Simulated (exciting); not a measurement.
Consider TlF, space group I4/mmm.

```
Tl F
1.0
    -1.90200    1.90200    3.06000
     1.90200   -1.90200    3.06000
     1.90200    1.90200   -3.06000
Tl F
1 1
Cartesian
  0.0000 0.0000 0.0000
  0.0000 0.0000 3.0600
```

Absorber: atom 1, with 4 F at 2.69 Å and 2 F at 3.06 Å (distorted octahedral, site symmetry 4/mmm). Method: exciting, all-electron LAPW+lo, LDA, exchange and screened direct term (singlet BSE), 4×4×5 shifted k points, 18 conduction bands, |G+q| up to 3 bohr⁻¹ (2 in the exchange term), full RPA screening with nempty = 39, Lorentzian half width 2.83 eV.

**Question.** What does the Tl L₃ spectrum look like, and is there a bound core exciton?

Bound core exciton? No bright one: the first bright state (over 5 % of the brightest) lies at 0.53 eV from the Kohn–Sham onset and at 0.36 eV from the lowest bare transition of its own mesh; weaker or dark states reach down to -0.97 eV. Maxima (height): 10.8 eV (1.00).

Energy from the Kohn–Sham onset, core level to the lowest empty state found on the meshes used; Im ε in relative units:

```tsv
E (eV)	Im ε
-12.0	0.03
-11.5	0.04
-11.0	0.04
-10.5	0.04
-10.0	0.04
-9.5	0.04
-9.0	0.05
-8.5	0.05
-8.0	0.05
-7.5	0.05
-7.0	0.06
-6.5	0.06
-6.0	0.07
-5.5	0.07
-5.0	0.08
-4.5	0.08
-4.0	0.09
-3.5	0.10
-3.0	0.11
-2.5	0.12
-2.0	0.13
-1.5	0.15
-1.0	0.16
-0.5	0.18
0.0	0.21
0.5	0.23
1.0	0.26
1.5	0.28
2.0	0.31
2.5	0.34
3.0	0.37
3.5	0.40
4.0	0.43
4.5	0.46
5.0	0.50
5.5	0.55
6.0	0.60
6.5	0.66
7.0	0.72
7.5	0.78
8.0	0.84
8.5	0.89
9.0	0.93
9.5	0.96
10.0	0.99
10.5	1.00
11.0	1.00
11.5	0.99
12.0	0.97
12.5	0.94
13.0	0.91
13.5	0.88
14.0	0.84
14.5	0.81
15.0	0.78
15.5	0.75
16.0	0.73
16.5	0.72
17.0	0.71
17.5	0.71
18.0	0.72
18.5	0.73
19.0	0.74
19.5	0.75
20.0	0.75
```

With 80 k points the binding energies are rough, and fine structure above the first lines is partly noise of the mesh. The kernel cutoff is low for a compact core orbital, so the effect of exchange is a lower bound. The zero comes from the unshifted 4×4×5 ground-state mesh; it is exact only where the band minimum lies on that mesh. The conduction states carry no spin here, so the exchange coupling to the spinor core hole is only partly held. This core level is treated alone, with no coupling to its spin–orbit partner. The Kohn–Sham onset, 12524 eV, is no photon energy (tabulated edge of the element: 12658 eV): the scale needs a rigid shift. No quasiparticle correction widens the gap or stretches the bands. Vibrations and energy-dependent lifetimes are left out. The structure is a published determination, not relaxed.

Wall times in the study that this comes from, which may hold more runs than are used here (exciting, LDA, LAPW, TlF, 2 atoms, k-mesh 4×4×5), all on 2 MPI ranks of Arm Neoverse V1, shared host:

| run | empty bands | runs | wall time |
| --- | --- | --- | --- |
| SCF | – | 2 | 22 to 24 s each |
| core-level BSE | 18 | 1 | 25 min |

Each time is that of one step. Some steps read the files of earlier runs, which need not all be listed here.

[Banner, clock and machine lines of the logs are left out without a mark of their own.]

[Logs are printed without paths, hosts, clocks, repeated set-up lines and the standing remarks that a program may print on its own settings, such as how far it seeks lower states.]

[Hosts, paths, dates, database ids (printed as entryN), source tags and the programs' standing remarks are cut or masked in the printed files.]
